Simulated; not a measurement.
**La2O3: convergence and level of theory in optics**

Settings are changed, step by step, from a base run on La2O3.

Method: DFT, PBE, plane-wave PAW, default files, scalar-relativistic, independent-particle optical response without local fields.

## (1) Set-up

Symmetry: P-3m1, No. 164, trigonal system. Conventional cell: a = 3.931 Å, b = 3.931 Å, c = 6.112 Å, α = 90.00°, β = 90.00°, γ = 120.00°. Nearest to La lie 7 O at 2.36 to 2.72 Å. Nearest to O lie 6 La at 2.72 Å. Nearest to O lie 4 La at 2.36 to 2.44 Å. Farther neighbours and most contacts between anions are not listed.

## (2) Spectrum

The spectrum is a sum over vertical transitions between filled and empty bands at the fixed density, so many empty bands are needed.

Contents of input.yaml:

```yaml
crystal:
  lattice:
    - [3.930777878, 0.0, 0.0]
    - [-1.965388939, 3.404153499, 0.0]
    - [0.0, 0.0, 6.11195352]
  atoms:
    - { symbol: La, position: [0.3333333333, 0.6666666667, 0.24623568] }
    - { symbol: La, position: [0.6666666667, 0.3333333333, 0.75376432] }
    - { symbol: O, position: [0.0, 0.0, 0.0] }
    - { symbol: O, position: [0.3333333333, 0.6666666667, 0.64589065] }
    - { symbol: O, position: [0.6666666667, 0.3333333333, 0.35410935] }
kpoints:
  mp_grid: { grid: [7, 7, 4] }
scf:
  occupations: { method: fixed }
hamiltonian:
  xc: pbe
  pseudopotentials: { kind: paw }
output:
  optics:
    e_range: [0, 20]
    de: 0.05
    sigma: 0.1
    nscf_kmesh: { grid: [6, 6, 4] }
    bands: { spectra_wanted_up_to: 20 }
```

Run with:

```bash
> dft run input.yaml --threads 4 --pin off --max-ram 8192MiB --backend cpu --events-out ev --progress --plain --runs-dir out
```

Numbers of over 12 decimals in the logs are rounded to 6 here.

The program printed:

```text
[...]
Crystal: 5 atoms, lattice volume = 81.784 Å³
Basis set: ecut = 420 eV, 1641 PW (Γ)
Bands: 25, of which v1, the nominal top of the filled ones, is band 20 counted from 1 (19 counted from 0)
[...]
Space group: P-3m1 (ITA 164), of the structure as read, at distance tolerance 4.3e-5 Å
k-points: 28 of 196
[...]
preconditioner: auto → Resta (q_TF=auto, 2.422 Å⁻¹)  ε∞=4.9  [insulator: Δε(μ)=3.930 eV  Ē_g=12.507 eV  n_scr=22 (ndim 8)  ℏωp=24.6 eV  f_vac=0.023  ε∞_Penn≈4.9]
[...]
SCF 1 converged in 10 iterations: F = -14212.060279 eV  dr2 = 7.11e-12
[...]
SCF converged after 10 iterations
Free energy (F): -14212.060279 eV
[...]
Fermi energy:    9.692960 eV
[...]
(head of the table of spectra)
# eps_inf(xx yy zz) = 5.001461 5.001461 4.909292
# eps_inf_bands = all
# eps_inf_summed_bands(xx yy zz) = 4.916106 4.916106 4.817074
# eps_inf_completed(xx yy zz) = 5.001461 5.001461 4.909292
# k_sum = mesh_cells
# eps2_relative_error = 0.0019
# eps_inf_relative_error = 0.0038
# f_sum_n_eff(xx yy zz) = 29.120695 29.120695 28.759615 of n_electrons = 40.000000
# f_sum_n_eff_momentum_only(xx yy zz) = 27.281992 27.281992 26.869376
# n_bands = 61
# n_bands_set_by = photon_energy
# valid_up_to_ev = 23.369479
# evaluated_top_ev = 56.100000
# all_electron_strengths = true
# band_completion = completed
# lanczos_steps = 10
# wanted_up_to_ev = 20.000000
# change_inside_cells = 0.0028 (estimated)
```

Elapsed: 34 s, on 4 threads of Arm Neoverse V1, shared host; peak memory 0.99 GiB; 2.2 min of CPU time.

This step gave:

```
electronic dielectric constant ε∞, mean over x, y and z (by symmetry where fewer were run) : 4.971
absorption onset, first axis (α over 10⁴ cm⁻¹, or the direct gap if that lies higher)      : 4.090 eV
main peak of Im epsilon, first axis                                                        : 9.878 eV
centre of weight of the strongest loss peak in the window                                  : 13.00 eV
least direct gap on the mesh                                                               : 3.967 eV
bands summed                                                                               : 61
spectra valid up to                                                                        : 23.37 eV
program's estimate of the k-sum error in Im epsilon                                        : 0.19 %
electrons in the f-sum                                                                     : 29.12
```

The Im ε has structure finer than the step of the table below, so its rows give means over 0.5 eV, whole bins alone (the curve runs from 0 to 20 eV). Peaks (eV: height): E ∥ x or y 5.00: 4.90, 6.45: 6.64, 7.20: 7.74, 9.90: 8.56, 17.65: 3.11; E ∥ z 5.90: 7.32, 6.55: 6.51, 7.50: 7.60, 9.20: 7.65, 9.90: 6.63, 18.30: 4.06.

The Im ε by photon energy; means over each step:

```
photon energy (eV)  E ∥ x or y  E ∥ z
               3.5           0      0
               4.0       0.185  0.220
               4.5        2.11   2.12
               5.0        4.08   3.39
               5.5        4.91   6.56
               6.0        6.06   6.46
               6.5        6.01   5.82
               7.0        5.88   5.22
               7.5        6.45   6.75
               8.0        5.07   4.56
               8.5        4.86   4.58
               9.0        5.40   6.06
               9.5        6.93   6.21
              10.0        7.44   5.46
              10.5        3.79   2.43
              11.0        2.22   1.33
              11.5        1.85   1.00
              12.0        1.19  0.689
              12.5       0.858  0.515
              13.0       0.536  0.317
              13.5       0.510  0.278
              14.0       0.674  0.563
              14.5       0.809  0.643
              15.0       0.869  0.789
              15.5        1.17   1.32
              16.0        1.20   1.74
              16.5       0.967   1.71
              17.0        1.14   1.49
              17.5        2.40   2.48
              18.0        2.39   3.22
              18.5        1.84   3.47
              19.0        2.08   2.32
              19.5        2.26   2.69
```

## (3) Spin-orbit coupling

Does spin-orbit coupling matter here? It needs spinor wave functions, so it costs several times more.

This step: DFT, PBE, plane-wave PAW, default files, with spin-orbit coupling, independent-particle optical response without local fields.

input.yaml, as its differences from that of step 2:

```diff
@@ -17,3 +17,6 @@
   xc: pbe
-  pseudopotentials: { kind: paw }
+  pseudopotentials: { kind: paw_fr }
+magnetization:
+  noncollinear: true
+  spin_orbit: true
 output:
```

The program printed:

```text
[...]
Crystal: 5 atoms, lattice volume = 81.784 Å³
Basis set: ecut = 420 eV, 1641 PW (Γ)
Bands: 50, of which v1, the nominal top of the filled ones, is band 40 counted from 1 (39 counted from 0)
[...]
k-points: 28 of 196
[...]
SCF 1 converged in 14 iterations: F = -14222.695254 eV  dr2 = 3.42e-12
[...]
SCF converged after 14 iterations
Magnetization: |M| = 0.0000 μB,  M = (+0.0000, +0.0000, +0.0000) μB
[...]
Free energy (F): -14222.695254 eV
[...]
Fermi energy:    9.707998 eV
[...]
(head of the table of spectra)
# eps_inf(xx yy zz) = 4.996172 4.996172 4.905704
# eps_inf_bands = all
# eps_inf_summed_bands(xx yy zz) = 4.910748 4.910748 4.813385
# eps_inf_completed(xx yy zz) = 4.996172 4.996172 4.905704
# k_sum = mesh_cells
# eps2_relative_error = 0.0018
# eps_inf_relative_error = 0.0038
# f_sum_n_eff(xx yy zz) = 29.122102 29.122102 28.761956 of n_electrons = 40.000000
# f_sum_n_eff_momentum_only(xx yy zz) = 27.252853 27.252853 26.842167
# n_bands = 122
# n_bands_set_by = photon_energy
# valid_up_to_ev = 23.363033
# evaluated_top_ev = 56.050000
# all_electron_strengths = true
# band_completion = completed
# lanczos_steps = 10
# wanted_up_to_ev = 20.000000
# change_inside_cells = 0.0027 (estimated)
```

Wall time 5.6 min (4 threads); peak memory 2.8 GiB; 22 min of CPU time.

Read-outs, printed or worked out from the files:

- electronic dielectric constant ε∞, mean over x, y and z (by symmetry where fewer were run): 4.966
- absorption onset, first axis (α over 10⁴ cm⁻¹, or the direct gap if that lies higher): 4.067 eV
- main peak of Im epsilon, first axis: 9.876 eV
- centre of weight of the strongest loss peak in the window: 12.99 eV
- least direct gap on the mesh: 3.955 eV
- bands summed: 122
- spectra valid up to: 23.36 eV
- program's estimate of the k-sum error in Im epsilon: 0.18 %

The Im ε, E ∥ x or y has structure finer than the step of the table below, so its rows give means over 0.5 eV, whole bins alone (the curve runs from 0 to 20 eV). Peaks (eV: height): base run 5.00: 4.90, 6.45: 6.64, 7.20: 7.74, 9.90: 8.56, 17.65: 3.11; spin-orbit coupling 5.00: 4.71, 6.40: 6.65, 7.20: 7.62, 9.90: 8.29.

The runs together, line E ∥ x or y. Table of Im ε, E ∥ x or y by photon energy; means over each step:

```
photon energy (eV)  base run  spin-orbit coupling
               3.5         0                    0
               4.0     0.185                0.223
               4.5      2.11                 2.08
               5.0      4.08                 4.01
               5.5      4.91                 4.77
               6.0      6.06                 6.06
               6.5      6.01                 6.16
               7.0      5.88                 6.00
               7.5      6.45                 6.35
               8.0      5.07                 5.05
               8.5      4.86                 4.85
               9.0      5.40                 5.40
               9.5      6.93                 6.91
              10.0      7.44                 7.33
              10.5      3.79                 3.89
              11.0      2.22                 2.25
              11.5      1.85                 1.85
              12.0      1.19                 1.21
              12.5     0.858                0.864
              13.0     0.536                0.546
              13.5     0.510                0.513
              14.0     0.674                0.688
              14.5     0.809                0.795
              15.0     0.869                 1.12
              15.5      1.17                 1.17
              16.0      1.20                 1.13
              16.5     0.967                 1.17
              17.0      1.14                 1.80
              17.5      2.40                 1.96
              18.0      2.39                 1.81
              18.5      1.84                 1.93
              19.0      2.08                 2.22
              19.5      2.26                 1.85
```

ε∞ stays at 4.97, the least direct gap goes from 3.97 to 3.96 eV, the onset goes from 4.09 to 4.07 eV and the main peak stays at 9.88 eV, at 10 times the base run's time.

## (4) Results

* electronic dielectric constant ε∞, mean over x, y and z (by symmetry where fewer were run) (independent particles): 4.97
* absorption onset, first axis (α over 10⁴ cm⁻¹, or the direct gap if that lies higher): 4.09 eV
* main peak of Im epsilon, first axis: 9.88 eV
* centre of weight of the strongest loss peak in the window, first axis: 13.0 eV

ε∞ changes by under 1 % in “spin-orbit coupling”. The absorption coefficient passes 10⁴ cm⁻¹ at 4.09 eV, in the ultraviolet, so the visible is passed. Excitons and phonon-assisted transitions are missing, and so are local fields; PBE gaps are as a rule too small, which pulls the onset down and ε∞ up. In the base run ε includes the program's bounded estimate of what the bands above those summed add. Spin-orbit coupling is left out of the base run although heavy atoms are present.

[Logs are printed without paths, hosts, clocks, repeated set-up lines and the standing remarks that a program may print on its own settings, such as how far it seeks lower states.]

[Hosts, paths, dates, database ids (printed as entryN), source tags and the programs' standing remarks are cut or masked in the printed files.]
